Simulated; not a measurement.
# Charge state −1 of C_N in Si3N4 (P6_3/m), part 2 of 2

Aim: the structure, spin and electronic states of C_N in Si3N4 (P6_3/m) with charge −1. The model is a cell of 126 host atoms with 1 N taken out and 1 C put in.

Plane-wave PAW DFT, PBEsol; relaxation and single points of a defect supercell at fixed charge in a uniform background.

So far: The starting structure; Relaxation, PBEsol.

## (2) Relaxation, PBEsol (continued)

Level of this step: plane-wave PAW DFT, PBEsol; relaxation of all atoms of a defect supercell at fixed charge in a uniform background; PAW set soft_1.

The steps of the relaxation:

```
step  energy less that of the first step (eV)  largest force component (eV/Å)
   1                                   0.0000                          3.5186
   2                                  -3.0324                          2.0783
   3                                  -4.7280                          0.2168
   4                                  -4.7367                          0.0528
   5                                  -4.7370                          0.1223
   6                                  -4.7377                          0.0079
   7                                  -4.7377                          0.0081
```

The atoms that moved most (Å, from the sites as typed, ahead of the random displacement, the mean shift of all atoms taken out):

```
atom      dx      dy      dz  length
N116  -0.017  -0.080   0.019   0.084
 N74  -0.017  -0.080  -0.019   0.084
 N62  -0.007  -0.058   0.000   0.058
 N81  -0.013   0.052  -0.018   0.056
N123  -0.013   0.051   0.018   0.056
Si44   0.053   0.007   0.000   0.053
 N66  -0.007   0.026  -0.040   0.049
N108  -0.007   0.026   0.040   0.048
```

The largest force component ends at 0.0081 eV/Å, within the tolerance of 0.02 eV/Å. The energy fell by 4.74 eV, counted from the randomly displaced start.

Neighbours of C83 at the end:

```
 atom  distance (Å)
 Si56         1.740
 Si59         1.745
Si101         1.745
  N62         2.793
  N74         2.877
 N116         2.877
 N108         2.891
  N66         2.891
  N81         2.892
 N123         2.892
 N125         2.931
  N41         2.931
```

## (3) Single point on the relaxed structure

Defect states can disperse in a cell of this size, so the energy is taken again at a 2×2×2 shifted mesh, on the relaxed structure. This run also reports how far each state near the gap is spread.

The sampling is now a 2×2×2 shifted mesh.

Input file qm1.point/input.yaml:

```yaml
crystal:
  checkpoint: "../qm1.relax.run"
  host: checkpoint
total_charge: -1
basis:
  ecutwfc: 420
  xc_grid: 2
hamiltonian:
  xc: pbesol
  pseudopotentials: { kind: paw, paw: { folder: soft_1 }, xc_functional: pbe }
kpoints:
  mp_grid: { grid: [2, 2, 2], shift: [0.5, 0.5, 0.5] }
scf:
  occupations: { method: fermi_dirac, width: 0.01 }
  max_iter: 60
output:
  forces: true
  eigenvalues: true
  charged_corrections:
    epsilon: [4.29, 4.29, 4.37]
    static_epsilon: [8.29, 8.29, 8.25]
    defect_position: [0.576408, 0.453208, 0.583333]
  eigenstates: { localisation: true }
  populations: true
  band_densities: [{ bands: [v1, v1] }, { bands: [c1, c1] }]
  write_density: true
  write_potential: true
  volumetric_format: npy
  elf: true
checkpoint:
  read: "../qm1.relax.run"
  write: "../qm1.point.run"
  compress: false
  write_wavefunctions: false
  write_every: 100000
```

On the command line:

```console
$ dft run input.yaml --threads 8 --pin off --max-ram 22609MiB --backend cpu --events-out ev --progress --plain --runs-dir out
```

Numbers of over 12 decimals in the logs are rounded to 6 here.

Log:

```text
[...]
crystal.checkpoint: the structure is that of <dir>, a `relax` run, at its step 7: its result, under pbesol at a charge of -1 e; 126 atoms read, 0 with a starting moment; crystal.structure_sha256 for this input is
[...]
Crystal: 126 atoms, lattice volume = 1318.628 Å³
Basis set: ecut = 420 eV, 25805 PW (Γ), exchange–correlation on 180×180×120 points (8 copies of the dense FFT grid, shifted against one another)
Bands: 414, of which v1, the nominal top of the filled ones, is band 288 counted from 1 (287 counted from 0)
Symmetry: 1 space group operations
[...]
k-points: 4 of 8 (time reversal used)
[...]
SCF iter   4: F=-60819.848447 eV  HF=-60819.848447 eV  |F-HF|=1.63e-8  |Δ(HF+E_count)|=   3.20e-8  Δρ=1.02e-6  dr2=2.02e-8  ethr=1.74e-11  ⟨swp⟩=16.0  Hψ=10705  notcnv=0
SCF 1 converged in 4 iterations: F = -60819.848447 eV  dr2 = 2.02e-8
[...]
SCF converged after 4 iterations
Free energy (F): -60819.848447 eV
[...]
Internal energy: -60819.848447 eV  (E = F + TS)
E sigma→0 (E₀):  -60819.848447 eV
Fermi energy:    10.818000 eV
[...]
--- Forces (eV/Å), atoms counted from 1 ---
  atom   1  Si     0.00111184    -0.00076904    -0.00057046
  atom   2  Si     0.00199969    -0.00034992    -0.00062496
  [... 53 atoms left out ...]
  atom  56  Si     0.00409418    -0.00405867    -0.00053740
  [... 2 atoms left out ...]
  atom  59  Si    -0.00292134    -0.00077125     0.00230719
  [... 2 atoms left out ...]
  atom  62  N      0.00412196     0.00017266    -0.00089908
  [... 11 atoms left out ...]
  atom  74  N      0.00043757    -0.00099478     0.00055514
  [... 6 atoms left out ...]
  atom  81  N      0.00095570     0.00043940    -0.00049051
  [... 1 atom left out ...]
  atom  83  C     -0.00370905    -0.00117837     0.00025990
  [... 17 atoms left out ...]
  atom 101  Si    -0.00148629    -0.00114620    -0.00280526
  [... 6 atoms left out ...]
  atom 108  N     -0.00098623    -0.00089669     0.00275524
  [... 7 atoms left out ...]
  atom 116  N      0.00036341    -0.00090873     0.00035277
  [... 6 atoms left out ...]
  atom 123  N     -0.00014531     0.00133660     0.00184710
  [... 3 atoms left out ...]
  max |Σ_I F_I| component: 1.42e-5 eV/Å
[...]
F Makov-Payne    = n/a  (the rows are of the electrons' constant alone; dft place-levels tells what screens the charge)
[...]
--- Band table (eV) ---
[...]
[... further k-points left out ...]
--- Löwdin populations: 126 sites ---
  site symbol       q [e]
     0     Si      2.6481
     1     Si      2.6498
  [... 53 atoms left out ...]
    55     Si      2.7261
  [... 2 atoms left out ...]
    58     Si      2.7266
  [... 2 atoms left out ...]
    61      N      5.9127
  [... 11 atoms left out ...]
    73      N      5.9036
  [... 6 atoms left out ...]
    80      N      5.9045
  [... 1 atom left out ...]
    82      C      5.1389
  [... 17 atoms left out ...]
   100     Si      2.7266
  [... 6 atoms left out ...]
   107      N      5.9137
  [... 7 atoms left out ...]
   115      N      5.9036
  [... 6 atoms left out ...]
   122      N      5.9045
  [... 3 atoms left out ...]
  spilling = 0.014148 (of n_electrons = 576.000000)
--- Band densities, each state counted as filled ---
  window                                       electrons  max residual (eV)  cut levels
  bands: [v1, v1]                               2.000000             1.5e-9           0
  bands: [c1, c1]                               2.000000             1.2e-4           0
```

Run time: 1.9 min. Hardware: 8 threads of Arm Neoverse V2, shared host; peak memory 9.1 GiB; 15 min of CPU time.

Under PBEsol at a 2×2×2 shifted mesh the largest force component on this structure is 0.01 eV/Å.

States next to the filling edge at the first k-point, on the run's own zero (eigenstates.tsv). The participation number counts the atoms that a state is spread over, of 126; bands count from 0.

```
spin  band  energy (eV)  occupation  participation  largest share on  share
both   282        7.630        2.00           30.8               N62   0.08
both   283        7.723        2.00           34.3               N19   0.08
both   284        7.788        2.00           57.6               N24   0.06
both   285        7.825        2.00           41.3               N20   0.07
both   286        7.937        2.00           16.4               N66   0.15
both   287        9.006        2.00            3.3               C83   0.54
both   288       12.633        0.00           94.9              Si88   0.02
both   289       12.678        0.00          104.1              Si90   0.02
both   290       12.694        0.00          107.3              Si45   0.02
both   291       12.912        0.00           87.4              Si97   0.02
both   292       12.958        0.00           92.4              Si11   0.02
```

Under PBEsol at the first k-point of a 2×2×2 shifted mesh, the highest filled state is spread over 3 of 126 atoms, and the lowest empty one, 3.63 eV above it, is spread over 95 of 126 atoms.

Valence electrons by atom (Löwdin), nearest atoms first, with the excess over far atoms of the same element, which can also hold differences between inequivalent host sites (the log counts sites from 0):

```
 atom  distance from the centre (Å)  electrons  excess
  C83                          0.05      5.139       -
Si101                          1.73      2.727   0.077
 Si59                          1.73      2.727   0.077
 Si56                          1.76      2.726   0.077
  N62                          2.84      5.913   0.005
 N123                          2.85      5.905  -0.004
  N81                          2.85      5.905  -0.004
 N116                          2.88      5.904  -0.004
```

Smooth density of the highest filled band in the ab plane at fractional z = 0.583, through the centre, with atoms of Si and N and C within 0.45 Å of it.

Values in Å⁻³, 13 rows by 16 columns, each cell a mean:
```
0.00 0.00 0.00 0.00 0.00 0.00 0.00 0.00 0.00 0.00 0.00 0.00 0.00 0.00 0.00 0.00
0.00 0.00 0.00 0.00 0.00 0.00 0.00 0.00 0.00 0.00 0.00 0.00 0.00 0.00 0.00 0.00
0.00 0.00 0.00 0.00 0.00 0.00 0.00 0.00 0.00 0.00 0.00 0.00 0.00 0.00 0.00 0.00
0.00 0.00 0.00 0.00 0.00 0.00 0.00 0.00 0.00 0.00 0.00 0.00 0.00 0.00 0.00 0.00
0.00 0.00 0.00 0.00 0.00 0.00 0.00 0.00 0.00 0.00 0.00 0.00 0.00 0.00 0.00 0.00
0.00 0.00 0.00 0.00 0.00 0.00 0.00 0.00 0.02 0.04 0.01 0.00 0.00 0.00 0.00 0.00
0.00 0.00 0.00 0.00 0.00 0.00 0.00 0.03 0.26 0.31 0.09 0.02 0.00 0.00 0.00 0.00
0.00 0.00 0.00 0.00 0.00 0.00 0.00 0.05 0.16 0.41 0.10 0.01 0.00 0.00 0.00 0.00
0.00 0.00 0.00 0.00 0.01 0.03 0.01 0.01 0.06 0.05 0.01 0.00 0.00 0.00 0.00 0.00
0.00 0.00 0.00 0.01 0.01 0.00 0.00 0.00 0.00 0.00 0.00 0.00 0.00 0.00 0.00 0.00
0.00 0.00 0.00 0.00 0.00 0.00 0.00 0.00 0.00 0.00 0.00 0.00 0.00 0.00 0.00 0.00
0.00 0.00 0.00 0.00 0.00 0.00 0.00 0.00 0.00 0.00 0.00 0.00 0.00 0.00 0.00 0.00
0.00 0.00 0.00 0.00 0.00 0.00 0.00 0.00 0.00 0.00 0.00 0.00 0.00 0.00 0.00 0.00
```
Columns run along a (13.2 Å), rows up along b (13.2 Å). Atoms in or near the plane, at fractional coordinates: Si at (0.02, 0.81), Si at (0.36, 0.47), Si at (0.68, 0.14), Si at (0.19, 0.21), Si at (0.53, 0.88), Si at (0.86, 0.55), Si at (0.12, 0.65), Si at (0.45, 0.31), Si at (0.79, 0.98), N at (0.00, 0.67), N at (0.33, 0.33), N at (0.67, 0.00), N at (0.21, 0.46), N at (0.55, 0.12) and more.

Smooth density of the lowest empty band in the ab plane at fractional z = 0.583, through the centre, with atoms of Si and N and C within 0.45 Å of it.

Values in units of 1e-3 Å⁻³, 13 rows by 16 columns, each cell a mean:
```
0.3 0.2 2.5 5.8 2.0 2.5 4.3 1.5 0.6 0.7 1.6 0.9 0.8 2.2 0.7 0.1
2.6 0.5 1.9 1.6 0.9 4.5 3.1 0.8 1.6 1.3 0.4 1.2 1.3 0.4 0.5 0.6
1.2 0.3 0.3 1.1 4.5 0.3 0.4 1.3 1.3 0.5 0.7 2.9 4.2 2.2 2.8 1.6
1.1 0.6 1.7 1.0 1.0 0.1 0.2 0.8 3.5 1.0 0.4 1.9 1.5 0.9 0.4 0.7
1.7 0.8 2.8 1.9 0.2 0.1 0.2 0.6 3.7 3.3 0.4 0.4 0.4 0.4 0.5 0.4
0.7 1.0 0.8 0.3 0.3 0.9 0.6 1.2 2.7 1.2 0.4 0.4 0.2 0.4 0.5 0.2
3.0 7.8 3.6 5.2 1.7 2.9 0.7 0.3 0.3 0.3 0.1 0.1 0.8 0.8 0.7 0.4
4.6 6.6 1.4 1.4 1.8 1.1 0.5 0.1 0.3 0.5 0.2 0.3 0.5 0.6 0.9 0.9
0.8 1.2 0.7 0.2 1.0 2.3 0.3 0.4 1.0 0.4 0.2 0.3 0.2 0.6 1.4 0.7
4.9 3.5 0.7 0.4 0.6 0.6 0.4 0.5 0.6 0.2 0.4 0.9 0.3 1.7 1.8 2.0
2.4 1.0 2.2 1.9 0.6 0.4 1.2 1.2 0.8 1.0 1.6 1.3 0.7 0.8 1.5 1.3
0.1 0.9 1.5 2.9 0.8 1.3 3.4 1.8 2.1 0.7 0.9 0.7 0.7 0.4 2.9 1.4
0.1 0.2 1.3 2.8 2.2 0.8 1.5 0.7 0.3 0.3 0.9 1.0 1.3 2.4 1.0 0.1
```
Columns run along a (13.2 Å), rows up along b (13.2 Å). Atoms in or near the plane, at fractional coordinates: Si at (0.02, 0.81), Si at (0.36, 0.47), Si at (0.68, 0.14), Si at (0.19, 0.21), Si at (0.53, 0.88), Si at (0.86, 0.55), Si at (0.12, 0.65), Si at (0.45, 0.31), Si at (0.79, 0.98), N at (0.00, 0.67), N at (0.33, 0.33), N at (0.67, 0.00), N at (0.21, 0.46), N at (0.55, 0.12) and more.

ELF in the ab plane at fractional z = 0.583, through the centre, with atoms of Si and N and C within 0.45 Å of it. It is the smooth field of the valence electrons, not physical close to the nuclei.

Values, 13 rows by 16 columns, each cell a mean:
```
0.03 0.07 0.11 0.07 0.05 0.06 0.03 0.09 0.16 0.71 0.63 0.59 0.25 0.18 0.06 0.07
0.19 0.22 0.09 0.21 0.41 0.28 0.07 0.22 0.27 0.43 0.19 0.13 0.15 0.18 0.55 0.59
0.29 0.20 0.26 0.64 0.62 0.39 0.08 0.35 0.70 0.75 0.37 0.03 0.17 0.61 0.56 0.66
0.74 0.49 0.54 0.77 0.58 0.10 0.11 0.67 0.61 0.52 0.10 0.05 0.25 0.69 0.51 0.54
0.62 0.46 0.23 0.20 0.04 0.01 0.05 0.22 0.25 0.08 0.06 0.04 0.05 0.12 0.38 0.67
0.25 0.21 0.15 0.19 0.40 0.17 0.17 0.12 0.08 0.24 0.29 0.10 0.14 0.23 0.39 0.43
0.06 0.07 0.36 0.59 0.81 0.35 0.20 0.20 0.59 0.54 0.66 0.12 0.19 0.49 0.74 0.51
0.04 0.12 0.67 0.63 0.56 0.60 0.48 0.42 0.77 0.61 0.47 0.05 0.42 0.69 0.55 0.36
0.07 0.06 0.26 0.23 0.58 0.50 0.69 0.35 0.57 0.36 0.07 0.04 0.33 0.51 0.28 0.07
0.07 0.06 0.17 0.35 0.71 0.52 0.30 0.21 0.11 0.16 0.14 0.09 0.09 0.05 0.04 0.08
0.20 0.14 0.24 0.50 0.45 0.10 0.10 0.13 0.49 0.76 0.50 0.21 0.20 0.17 0.56 0.62
0.10 0.17 0.67 0.55 0.69 0.10 0.05 0.46 0.56 0.70 0.45 0.47 0.17 0.63 0.53 0.68
0.02 0.32 0.72 0.57 0.20 0.06 0.06 0.35 0.47 0.35 0.61 0.72 0.40 0.60 0.55 0.20
```
Columns run along a (13.2 Å), rows up along b (13.2 Å). Atoms in or near the plane, at fractional coordinates: Si at (0.02, 0.81), Si at (0.36, 0.47), Si at (0.68, 0.14), Si at (0.19, 0.21), Si at (0.53, 0.88), Si at (0.86, 0.55), Si at (0.12, 0.65), Si at (0.45, 0.31), Si at (0.79, 0.98), N at (0.00, 0.67), N at (0.33, 0.33), N at (0.67, 0.00), N at (0.21, 0.46), N at (0.55, 0.12) and more.

## (4) Outcome

| Item | Value |
| --- | --- |
| charge | −1 |
| total moment | none, the run has no spin polarisation |
| energy gained in the first finished relaxation of this state as set up | 4.74 eV, from the randomly displaced start |
| largest displacement from the ideal sites | 0.08 Å |
| neighbours of C83 | Si 1.74, Si 1.74, Si 1.74, N 2.79, N 2.88, N 2.88, N 2.89, N 2.89, N 2.89, N 2.89, N 2.93, N 2.93 Å |
| correction by place-levels, image charge and alignment (PBEsol) | 0.20 eV |
| move of C83 off its site | 0.05 Å |
| highest filled state at the first k-point | spread over 3 of 126 atoms |
| lowest empty state at the first k-point | 3.63 eV above it, spread over 95 of 126 atoms |

At charge −1 the cell relaxes by 4.74 eV from its start (a figure that depends in part on that start) in its first finished relaxation; after the last one (PBEsol) atoms stand up to 0.08 Å from the ideal sites; at the first k-point the highest filled state is spread over 3 of 126 atoms and the lowest empty one lies 3.63 eV above it. place-levels (PBEsol) holds charge −1 at 0 μB, and puts (0/−1) at 1.02 eV above the valence top, with a gap of 4.19 eV. The energy fell by 4.738 eV from the randomly displaced start; against the sites as typed, N116 ends farthest off, by 0.08 Å, once the mean shift is taken out. Against a neutral run at the same places, place-levels reads the difference in charge as narrow (1.79 Å where it is widest against the cell, wide from 1.98 Å); the carrier so read can be that of either run. Limits: the images are only 8.7 Å apart; PBEsol makes the gap too small and tends to spread out bound carriers.

[Logs are printed without paths, hosts, clocks, repeated set-up lines and the standing remarks that a program may print on its own settings, such as how far it seeks lower states.]

[Hosts, paths, dates, database ids (printed as entryN), source tags and the programs' standing remarks are cut or masked in the printed files.]

[A defect's name tells the site on which it was built; relaxed atoms can leave that site.]

[For some hosts the program warned that the k-mesh of the response run may be too coarse for force constants and the static dielectric constant; such warnings are not shown here.]
